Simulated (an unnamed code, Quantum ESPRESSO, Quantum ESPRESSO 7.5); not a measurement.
**Ir(111) under a row of overlayers**

Which overlayers raise and which lower the work function of Ir(111), and does electronegativity predict it?

Method: plane-wave DFT, LDA, GBRV ultrasoft pseudopotentials (geometry by the unnamed code with PAW datasets; geometry under PBE), in Quantum ESPRESSO 7.5.

**Measured values to reproduce.**

“Anisotropic work function of elemental crystals” (2019, arxiv:1902.07811) quotes from earlier work for Ir (clean (111) face): work function (clean (111) face) 5.78 eV.

## Step 1: The structure

The cell holds 5 atoms: 5 Ir. Its edges and angles: a = 2.715 Å, b = 2.715 Å, c = 24.868 Å, α = 90.0°, β = 90.0°, γ = 60.0°. It derives from Ir. Vacuum lies along c.

This is the clean slab. Each overlayer is one atom a surface cell, set on the fcc site and held there by symmetry.

## Step 2: Relaxation with the unnamed code, clean face

A relaxation in the unnamed code fixes the structure of this slab for the runs on it.

The input, input.yaml:

```yaml
crystal:
  lattice:
    - [2.7152900398, 0.0, 0.0]
    - [1.3576450199, 2.3515101531, 0.0]
    - [0.0, 0.0, 24.8681001348]
  atoms:
    - { symbol: Ir, position: [0.6666666667, 0.6666666667, 0.3216972731] }
    - { symbol: Ir, position: [0.0, 0.0, 0.4108486365] }
    - { symbol: Ir, position: [0.3333333333, 0.3333333333, 0.5] }
    - { symbol: Ir, position: [0.6666666667, 0.6666666667, 0.5891513635] }
    - { symbol: Ir, position: [0.0, 0.0, 0.6783027269] }
kpoints:
  mp_grid: { grid: [12, 12, 1] }
hamiltonian:
  xc: pbe
scf:
  occupations: { method: fermi_dirac, width: 0.1 }
  convergence: { dr2_threshold: 1.0e-08 }
efield:
  axis: 3
  dipole_correction: true
  ramp_position: 0.97
  ramp_width: 0.04
relax:
  f_tol: 0.01
  constraints: [{ sites: [0, 1, 2] }]
output:
  write_potential: true
  write_density: true
  volumetric_format: npy
```

Launch:

```bash
> dft run input.yaml --threads 4 --pin off --max-ram 8192MiB --backend cpu --events-out ev --progress --plain --runs-dir out
```

Numbers of over 12 decimals in the logs are rounded to 6 here.

Output:

```text
Engine: dft, aarch64-unknown-linux-gnu
Pseudopotentials: kind: paw
Pseudopotential: Ir, paw, valence charge 17, recommended cutoff 420 eV (normal), Ir.paw
Functional definition: PBE
  parameter kappa = 0.804
  parameter beta = 0.066725
  exchange = pbe_x(kappa = kappa, mu = beta*pi^2/3)
  correlation = pbe_c(beta = beta)
Crystal: 5 atoms, lattice volume = 158.784 Å³
Basis set: ecut = 420 eV, 3125 PW (Γ), exchange–correlation on 40×40×360 points (8 copies of the dense FFT grid, shifted against one another)
Bands: 51, of which v1, the nominal top of the filled ones, is band 43 counted from 1 (42 counted from 0)
Symmetry: 6 space group operations
k-points: 19 of 144 (time reversal used)
Non-local potential: Ir, projectors of the file, l = 0: 3, l = 1: 2, l = 2: 2, l = 3: 1
PAW form: soft (Blöchl's): semilocal exchange-correlation on the pseudo side does not see the compensation charge
PAW one-centre angular grid: Ir, 590 points (default); XC on 64 Gauss nodes
Initial density: superposition of atomic densities (neutral atoms: chi_scale 0, normalization atom), corrected by the library's trained network
Initial wavefunctions: pseudopotential atomic-orbital guess
Functional: x = pbe(κ = 0.804, μ = 0.219515), c = pbe(β = 0.066725)
SCF iter   1: F=—  HF=-59674.840304 eV  |F-HF|=—  |Δ(HF+E_count)|=         —  Δρ=8.79e-3  dr2=1.38e0  ethr=1.77e-3  p=-0.000 e·Å  D=-3.48e-4 V/Å  ΔV_dip=0.01 eV  dr2_dipole=3.05e-4  V_vac-E_F(+/−)=5.21/5.20 eV  ⟨swp⟩=8.1  Hψ=4360  notcnv=0  defer=4
efield: sawtooth ramp at fractional position 0.9700 (set: `efield.ramp_position`, or a place that a band, a saddle search or an elastic batch's reference lends), width 0.0400; the density the first Hamiltonian is built on has a dipole p = -0.000 e·Å; the dipole correction subtracts the counter field D = -3.48e-4 V/Å, which shifts the + side's vacuum level by +0.01 eV against the − side's; the planar-averaged density in the ramp window peaks in size at 4.2e-5 e/Å³
preconditioner: auto → LDOS  [metal: Δε(μ)=0.009 eV  Ē_g=6.310 eV  σ=0.100 eV  W_gap=0.02  n_scr=18 (ndim 8)  ℏωp=19.8 eV  f_vac=0.501  D(μ)=5.38/eV (n_scr^D=18)  β→1.0]
SCF iter   2: F=—  HF=-59674.824345 eV  |F-HF|=—  |Δ(HF+E_count)|=   1.60e-2  Δρ=3.40e-3  dr2=6.76e-2  ethr=1.62e-3  p=0.000 e·Å  D=5.13e-5 V/Å  ΔV_dip=-0.00 eV  dr2_dipole=1.12e-5  V_vac-E_F(+/−)=5.47/5.47 eV  ⟨swp⟩=1.5  Hψ=1130  notcnv=0  defer=8
SCF iter   3: F=—  HF=-59674.820576 eV  |F-HF|=—  |Δ(HF+E_count)|=   3.77e-3  Δρ=1.12e-3  dr2=6.49e-3  ethr=7.95e-5  p=-0.000 e·Å  D=-3.54e-5 V/Å  ΔV_dip=0.00 eV  dr2_dipole=7.47e-8  V_vac-E_F(+/−)=5.51/5.51 eV  ⟨swp⟩=1.8  Hψ=1231  notcnv=0  defer=9
SCF iter   4: F=—  HF=-59674.820117 eV  |F-HF|=—  |Δ(HF+E_count)|=   4.59e-4  Δρ=1.53e-4  dr2=2.38e-4  ethr=7.63e-6  p=-0.000 e·Å  D=-1.38e-5 V/Å  ΔV_dip=0.00 eV  dr2_dipole=1.02e-6  V_vac-E_F(+/−)=5.51/5.51 eV  ⟨swp⟩=1.8  Hψ=1290  notcnv=0  defer=9
SCF iter   5: F=—  HF=-59674.820121 eV  |F-HF|=—  |Δ(HF+E_count)|=   4.49e-6  Δρ=4.55e-5  dr2=4.17e-6  ethr=2.80e-7  p=-0.000 e·Å  D=-4.59e-6 V/Å  ΔV_dip=0.00 eV  dr2_dipole=2.85e-8  V_vac-E_F(+/−)=5.52/5.52 eV  ⟨swp⟩=2.4  Hψ=1580  notcnv=0  defer=9
SCF iter   6: F=—  HF=-59674.820113 eV  |F-HF|=—  |Δ(HF+E_count)|=   7.74e-6  Δρ=1.76e-5  dr2=1.35e-6  ethr=4.91e-9  p=-0.000 e·Å  D=-5.12e-6 V/Å  ΔV_dip=0.00 eV  dr2_dipole=1.28e-8  V_vac-E_F(+/−)=5.52/5.52 eV  ⟨swp⟩=3.2  Hψ=2153  notcnv=0  defer=9
SCF iter   7: F=—  HF=-59674.820114 eV  |F-HF|=—  |Δ(HF+E_count)|=   2.94e-7  Δρ=7.78e-6  dr2=1.74e-7  ethr=1.59e-9  p=-0.000 e·Å  D=-2.59e-6 V/Å  ΔV_dip=0.00 eV  dr2_dipole=3.57e-9  V_vac-E_F(+/−)=5.52/5.52 eV  ⟨swp⟩=2.2  Hψ=1416  notcnv=0  defer=9
SCF iter   8: F=-59674.820114 eV  HF=-59674.820114 eV  |F-HF|=4.75e-8  |Δ(HF+E_count)|=   2.94e-8  Δρ=1.97e-6  dr2=8.50e-9  ethr=1.18e-11  p=-0.000 e·Å  D=-1.05e-6 V/Å  ΔV_dip=0.00 eV  dr2_dipole=1.62e-11  V_vac-E_F(+/−)=5.53/5.53 eV  ⟨swp⟩=9.2  Hψ=7989  notcnv=0
SCF 1 converged in 8 iterations: F = -59674.820114 eV  dr2 = 8.50e-9
  greatest PAW one-centre occupation: 1.000 electrons in one spin orbital (limit 2), on the Ir atom at site 2 (counted from 0), in its partial waves of l = 0
relax step   1: F+E_penalty+E_count = -59674.82011361 eV  Δ(F+E_penalty+E_count) = +0.000e0 eV  max|allowed force component| = 3.399e-1 eV/Å  Δτ_max = 0.0000 Å  (8 SCF iters, accepted)
Initial density: handed on by an earlier stage of this run
Initial wavefunctions: those handed on with the density
iter 1 solved again at ethr=8.01e-6 eV; its pass at ethr=3.10e-3 eV (dr2=6.81e-3 eV) is discarded
SCF iter   1: F=—  HF=-59674.821089 eV  |F-HF|=—  |Δ(HF+E_count)|=         —  Δρ=2.33e-3  dr2=6.34e-3  ethr=8.01e-6  p=-0.000 e·Å  D=-1.59e-6 V/Å  ΔV_dip=0.00 eV  dr2_dipole=9.18e-4  V_vac-E_F(+/−)=5.52/5.52 eV  ⟨swp⟩=3.0  Hψ=3331  notcnv=0  defer=9
efield: sawtooth ramp at fractional position 0.9700 (set: `efield.ramp_position`, or a place that a band, a saddle search or an elastic batch's reference lends), width 0.0400; the density the first Hamiltonian is built on has a dipole p = -0.000 e·Å; the dipole correction subtracts the counter field D = -1.59e-6 V/Å, which shifts the + side's vacuum level by +0.00 eV against the − side's; the planar-averaged density in the ramp window peaks in size at 3.2e-6 e/Å³
preconditioner: auto → LDOS  [metal: Δε(μ)=0.018 eV  Ē_g=6.303 eV  σ=0.100 eV  W_gap=0.04  n_scr=18 (ndim 8)  ℏωp=19.8 eV  f_vac=0.501  D(μ)=5.22/eV (n_scr^D=18)  β→1.0]
SCF iter   2: F=—  HF=-59674.821936 eV  |F-HF|=—  |Δ(HF+E_count)|=   8.46e-4  Δρ=1.10e-3  dr2=6.34e-3  ethr=7.46e-6  p=0.000 e·Å  D=1.26e-4 V/Å  ΔV_dip=-0.00 eV  dr2_dipole=4.37e-4  V_vac-E_F(+/−)=5.52/5.52 eV  ⟨swp⟩=2.1  Hψ=1572  notcnv=0  defer=9
SCF iter   3: F=—  HF=-59674.820588 eV  |F-HF|=—  |Δ(HF+E_count)|=   1.35e-3  Δρ=3.47e-4  dr2=5.78e-4  ethr=7.46e-6  p=-0.000 e·Å  D=-3.13e-4 V/Å  ΔV_dip=0.01 eV  dr2_dipole=7.89e-5  V_vac-E_F(+/−)=5.53/5.52 eV  ⟨swp⟩=2.2  Hψ=1472  notcnv=0  defer=9
SCF iter   4: F=—  HF=-59674.820492 eV  |F-HF|=—  |Δ(HF+E_count)|=   9.56e-5  Δρ=1.29e-4  dr2=2.08e-5  ethr=6.80e-7  p=-0.000 e·Å  D=-2.62e-4 V/Å  ΔV_dip=0.01 eV  dr2_dipole=5.42e-6  V_vac-E_F(+/−)=5.53/5.52 eV  ⟨swp⟩=3.1  Hψ=1783  notcnv=0  defer=9
SCF iter   5: F=—  HF=-59674.820477 eV  |F-HF|=—  |Δ(HF+E_count)|=   1.51e-5  Δρ=3.52e-5  dr2=7.90e-6  ethr=2.44e-8  p=-0.000 e·Å  D=-3.60e-4 V/Å  ΔV_dip=0.01 eV  dr2_dipole=6.47e-7  V_vac-E_F(+/−)=5.53/5.52 eV  ⟨swp⟩=2.4  Hψ=1585  notcnv=0  defer=9
SCF iter   6: F=—  HF=-59674.820477 eV  |F-HF|=—  |Δ(HF+E_count)|=   2.68e-7  Δρ=6.91e-6  dr2=7.13e-8  ethr=9.29e-9  p=-0.000 e·Å  D=-3.46e-4 V/Å  ΔV_dip=0.01 eV  dr2_dipole=2.03e-9  V_vac-E_F(+/−)=5.53/5.52 eV  ⟨swp⟩=2.3  Hψ=1446  notcnv=0  defer=9
SCF iter   7: F=—  HF=-59674.820477 eV  |F-HF|=—  |Δ(HF+E_count)|=   9.43e-8  Δρ=3.09e-6  dr2=4.33e-8  ethr=1.18e-11  p=-0.000 e·Å  D=-3.52e-4 V/Å  ΔV_dip=0.01 eV  dr2_dipole=9.94e-9  V_vac-E_F(+/−)=5.53/5.52 eV  ⟨swp⟩=11.9  Hψ=8103  notcnv=0
SCF iter   8: F=—  HF=-59674.820477 eV  |F-HF|=—  |Δ(HF+E_count)|=   2.73e-8  Δρ=1.54e-6  dr2=1.71e-8  ethr=5.10e-11  p=-0.000 e·Å  D=-3.55e-4 V/Å  ΔV_dip=0.01 eV  dr2_dipole=7.91e-9  V_vac-E_F(+/−)=5.53/5.52 eV  ⟨swp⟩=2.1  Hψ=1353  notcnv=0  defer=9
SCF iter   9: F=-59674.820477 eV  HF=-59674.820477 eV  |F-HF|=4.11e-9  |Δ(HF+E_count)|=   1.25e-8  Δρ=6.38e-7  dr2=5.29e-9  ethr=1.18e-11  p=-0.000 e·Å  D=-3.56e-4 V/Å  ΔV_dip=0.01 eV  dr2_dipole=1.48e-9  V_vac-E_F(+/−)=5.53/5.52 eV  ⟨swp⟩=10.2  Hψ=6582  notcnv=0
SCF 2 converged in 9 iterations: F = -59674.820477 eV  dr2 = 5.29e-9
relax step   2: F+E_penalty+E_count = -59674.82047700 eV  Δ(F+E_penalty+E_count) = -3.634e-4 eV  max|allowed force component| = 3.070e-1 eV/Å  Δτ_max = 0.0489 Å  (9 SCF iters, accepted)
SCF iter   1: F=—  HF=-59674.823839 eV  |F-HF|=—  |Δ(HF+E_count)|=         —  Δρ=1.25e-3  dr2=1.17e-3  ethr=2.26e-5  p=-0.000 e·Å  D=-3.56e-4 V/Å  ΔV_dip=0.01 eV  dr2_dipole=1.09e-5  V_vac-E_F(+/−)=5.53/5.52 eV  ⟨swp⟩=3.4  Hψ=2345  notcnv=0  defer=9
efield: sawtooth ramp at fractional position 0.9700 (set: `efield.ramp_position`, or a place that a band, a saddle search or an elastic batch's reference lends), width 0.0400; the density the first Hamiltonian is built on has a dipole p = -0.000 e·Å; the dipole correction subtracts the counter field D = -3.56e-4 V/Å, which shifts the + side's vacuum level by +0.01 eV against the − side's; the planar-averaged density in the ramp window peaks in size at 2.4e-6 e/Å³
preconditioner: auto → LDOS  [metal: Δε(μ)=0.018 eV  Ē_g=6.312 eV  σ=0.100 eV  W_gap=0.04  n_scr=18 (ndim 8)  ℏωp=19.8 eV  f_vac=0.501  D(μ)=5.23/eV (n_scr^D=18)  β→1.0]
SCF iter   2: F=—  HF=-59674.824051 eV  |F-HF|=—  |Δ(HF+E_count)|=   2.13e-4  Δρ=5.36e-4  dr2=1.46e-3  ethr=1.38e-6  p=-0.000 e·Å  D=-2.22e-4 V/Å  ΔV_dip=0.01 eV  dr2_dipole=9.55e-5  V_vac-E_F(+/−)=5.53/5.52 eV  ⟨swp⟩=3.1  Hψ=2045  notcnv=0  defer=9
SCF iter   3: F=—  HF=-59674.823788 eV  |F-HF|=—  |Δ(HF+E_count)|=   2.63e-4  Δρ=2.34e-4  dr2=3.75e-4  ethr=1.38e-6  p=0.000 e·Å  D=7.29e-6 V/Å  ΔV_dip=-0.00 eV  dr2_dipole=2.85e-5  V_vac-E_F(+/−)=5.52/5.52 eV  ⟨swp⟩=2.6  Hψ=1627  notcnv=0  defer=9
SCF iter   4: F=—  HF=-59674.823722 eV  |F-HF|=—  |Δ(HF+E_count)|=   6.61e-5  Δρ=3.49e-5  dr2=3.69e-6  ethr=4.41e-7  p=-0.000 e·Å  D=-9.48e-5 V/Å  ΔV_dip=0.00 eV  dr2_dipole=1.33e-11  V_vac-E_F(+/−)=5.52/5.52 eV  ⟨swp⟩=2.5  Hψ=1479  notcnv=0  defer=9
SCF iter   5: F=—  HF=-59674.823706 eV  |F-HF|=—  |Δ(HF+E_count)|=   1.61e-5  Δρ=1.90e-5  dr2=2.53e-6  ethr=4.34e-9  p=-0.000 e·Å  D=-8.56e-5 V/Å  ΔV_dip=0.00 eV  dr2_dipole=8.80e-8  V_vac-E_F(+/−)=5.53/5.52 eV  ⟨swp⟩=3.0  Hψ=2075  notcnv=0  defer=9
SCF iter   6: F=—  HF=-59674.823705 eV  |F-HF|=—  |Δ(HF+E_count)|=   3.38e-7  Δρ=4.42e-6  dr2=1.00e-7  ethr=2.97e-9  p=-0.000 e·Å  D=-1.01e-4 V/Å  ΔV_dip=0.00 eV  dr2_dipole=3.32e-9  V_vac-E_F(+/−)=5.53/5.52 eV  ⟨swp⟩=2.0  Hψ=1376  notcnv=0  defer=9
SCF iter   7: F=-59674.823705 eV  HF=-59674.823705 eV  |F-HF|=1.67e-8  |Δ(HF+E_count)|=   2.30e-8  Δρ=1.57e-6  dr2=8.03e-9  ethr=1.18e-11  p=-0.000 e·Å  D=-1.06e-4 V/Å  ΔV_dip=0.00 eV  dr2_dipole=8.82e-10  V_vac-E_F(+/−)=5.53/5.52 eV  ⟨swp⟩=8.7  Hψ=8178  notcnv=0
SCF 3 converged in 7 iterations: F = -59674.823705 eV  dr2 = 8.03e-9
relax step   3: F+E_penalty+E_count = -59674.82370543 eV  Δ(F+E_penalty+E_count) = -3.228e-3 eV  max|allowed force component| = 7.112e-3 eV/Å  Δτ_max = 0.0259 Å  (7 SCF iters, accepted)
NSCF: frozen V_eff on 19 k-points
the band table was solved once a step of the walk had ended and its energy, with any forces and stress, was formed, with the checks that follow a solve (4719 applications of the Hamiltonian). They found nothing against the state; the energy, forces and stress were not computed again (output.eigenvalues in the input reference)
WARN: The input density's exchange-correlation potential varies sharply where the density is thin. Do not read a vacuum level from v_tot or v_xc, or from such a field of the output density. On a cell that repeats whose density bears no net charge and no dipole along the vacuum's axis use v_es (v_loc + v_h of the components); under efield.dipole_correction with no amplitude use v_es + v_field, which holds any external [...]
SCF converged after 7 iterations
Free energy (F): -59674.823705 eV
Harris-Foulkes:  -59674.823705 eV  (|F-HF|=1.67e-8)
Internal energy: -59674.649240 eV  (E = F + TS)
E sigma→0 (E₀):  -59674.736473 eV
Entropy (-TS):   -0.174465 eV (-34.893 meV/atom)
Fermi energy:    8.392210 eV
Dipole field:    D = -0.000151 V/Å  (p = -0.000132 e·Å, saw-weighted, corrected)
Work function:   Φ+ = 5.5264 eV   Φ− = 5.5226 eV
Levels:          The Fermi level and band energies are counted from a zero that moves with the ramp; work functions are not
--- Per-component energies (eV) ---
  E_band       = -1865.663551
  E_kinetic    = 3109.332531
  E_local      = -138108.085274  (includes V_loc(G=0)·N_el)
  E_nonlocal   = 364.197718
  E_hartree    = 67712.162481
  E_xc         = -1336.674243
  E_vxc        = -1496.105593  (∫ρ·V_xc dr)
  E_paw        = -46116.957222  (= ΣΔE_a)
  E_vpaw       = -1159.332788  (= ΣTr[D̂ρ^β])
  E_aug_tail   = 0.000274  (compensation charges beyond the density's cutoff)
  E_efield     = 0.000000  (sawtooth field / dipole correction)
  E_vefield    = 0.003260  (∫n·V_field dr)
  E_ewald      = 54701.374495
  E_smearing   = -0.174465  (= −TS)
  E_closure    = -0.000000  (closes the sum)
  Σ components = -59674.823705   (vs F -59674.823705, Δ=0.00e0)
--- Forces (eV/Å), atoms counted from 1 ---
  atom   1  Ir    -0.00000000    -0.00000000     0.12874128
  atom   2  Ir    -0.00000000    -0.00000000    -0.30068632
  atom   3  Ir     0.00000000     0.00000000     0.16007546
  atom   4  Ir     0.00000000     0.00000000     0.00479558
  atom   5  Ir    -0.00000000     0.00000000     0.00711217
  max |Σ_I F_I| component: 3.82e-5 eV/Å
--- Band table (eV; the first three rows and the last of 19) ---
  k-point 0: bands = [... 39 lower, 7.2321, 7.2321, 7.3627, 7.3627, 7.9239, 7.9366, 7.9366, 8.5132, ... 4 higher]
  k-point 1: bands = [... 39 lower, 6.8989, 6.9779, 7.2587, 7.3411, 7.4366, 7.6573, 7.9531, 8.4327, ... 4 higher]
  k-point 2: bands = [... 39 lower, 6.2825, 6.5853, 6.8469, 6.9673, 7.4285, 7.8361, 7.9785, 8.7743, ... 4 higher]
  k-point 18: bands = [... 39 lower, 7.2228, 8.4169, 8.4289, 8.8389, 8.9289, 8.9339, 13.8451, 13.8472, ... 4 higher]
--- Relaxed structure (3 steps of the walk, 3 accepted, 0 SCFs on fresh bases) ---
  F+E_penalty+E_count = -59674.82370543 eV   max|allowed force component| = 7.112e-3 eV/Å
  atoms:
    - { symbol: Ir, position: [0.666667, 0.666667, 0.3216972731] }
    - { symbol: Ir, position: [0.0, 0.0, 0.410849] }
    - { symbol: Ir, position: [0.333333, 0.333333, 0.5] }
    - { symbol: Ir, position: [0.666667, 0.666667, 0.590078] }
    - { symbol: Ir, position: [0, 0, 0.678545] }
```

Wall time 11 s (4 threads of Arm Neoverse V2, shared host); peak memory 0.5 GiB; 44 s of CPU time.

The steps of the relaxation:

```tsv
step	energy less that of the first step (eV)	largest force component (eV/Å)
1	0.0000	0.3399
2	-0.0004	0.3070
3	-0.0036	0.0071
```

Forces are held to the 6 operations that the run works with; a distortion that breaks them can't arise in this run.

The atoms that moved most (Å):

```tsv
atom	dx	dy	dz	length
Ir4	0.000	0.000	0.023	0.023
Ir5	0.000	0.000	0.006	0.006
```

The relaxed structure:

```xyz
5
Lattice="2.7153 0.0000 0.0000 1.3576 2.3515 0.0000 0.0000 0.0000 24.8681" Properties=species:S:1:pos:R:3
Ir    2.7153    1.5677    8.0000
Ir    0.0000    0.0000   10.2170
Ir    1.3576    0.7838   12.4341
Ir    2.7153    1.5677   14.6741
Ir    0.0000    0.0000   16.8741
```

 Held were the atoms numbered 1, 2 and 3; the forces quoted are those on the free ones.

Read from the output:

- free energy: -59674.8237 eV
- energy at zero smearing: -59674.7365 eV
- smearing term TS: 0.1745 eV
- Fermi energy: 8.392 eV
- symmetry operations: 6
- work function of the upper face: 5.526 eV
- work function of the lower face: 5.523 eV
- dipole along the normal: -1.32e-4 e·Å

[end of part 1 of 7]

[Logs are printed without paths, hosts, clocks, repeated set-up lines and the standing remarks that a program may print on its own settings, such as how far it seeks lower states.]

[Hosts, paths, dates, database ids (printed as entryN), source tags and the programs' standing remarks are cut or masked in the printed files.]

[Maps of the electrostatic potential energy from the unnamed code leave out the sawtooth potential of an applied field or a dipole correction, so their vacuum need not be flat; planar profiles and work functions include it.]
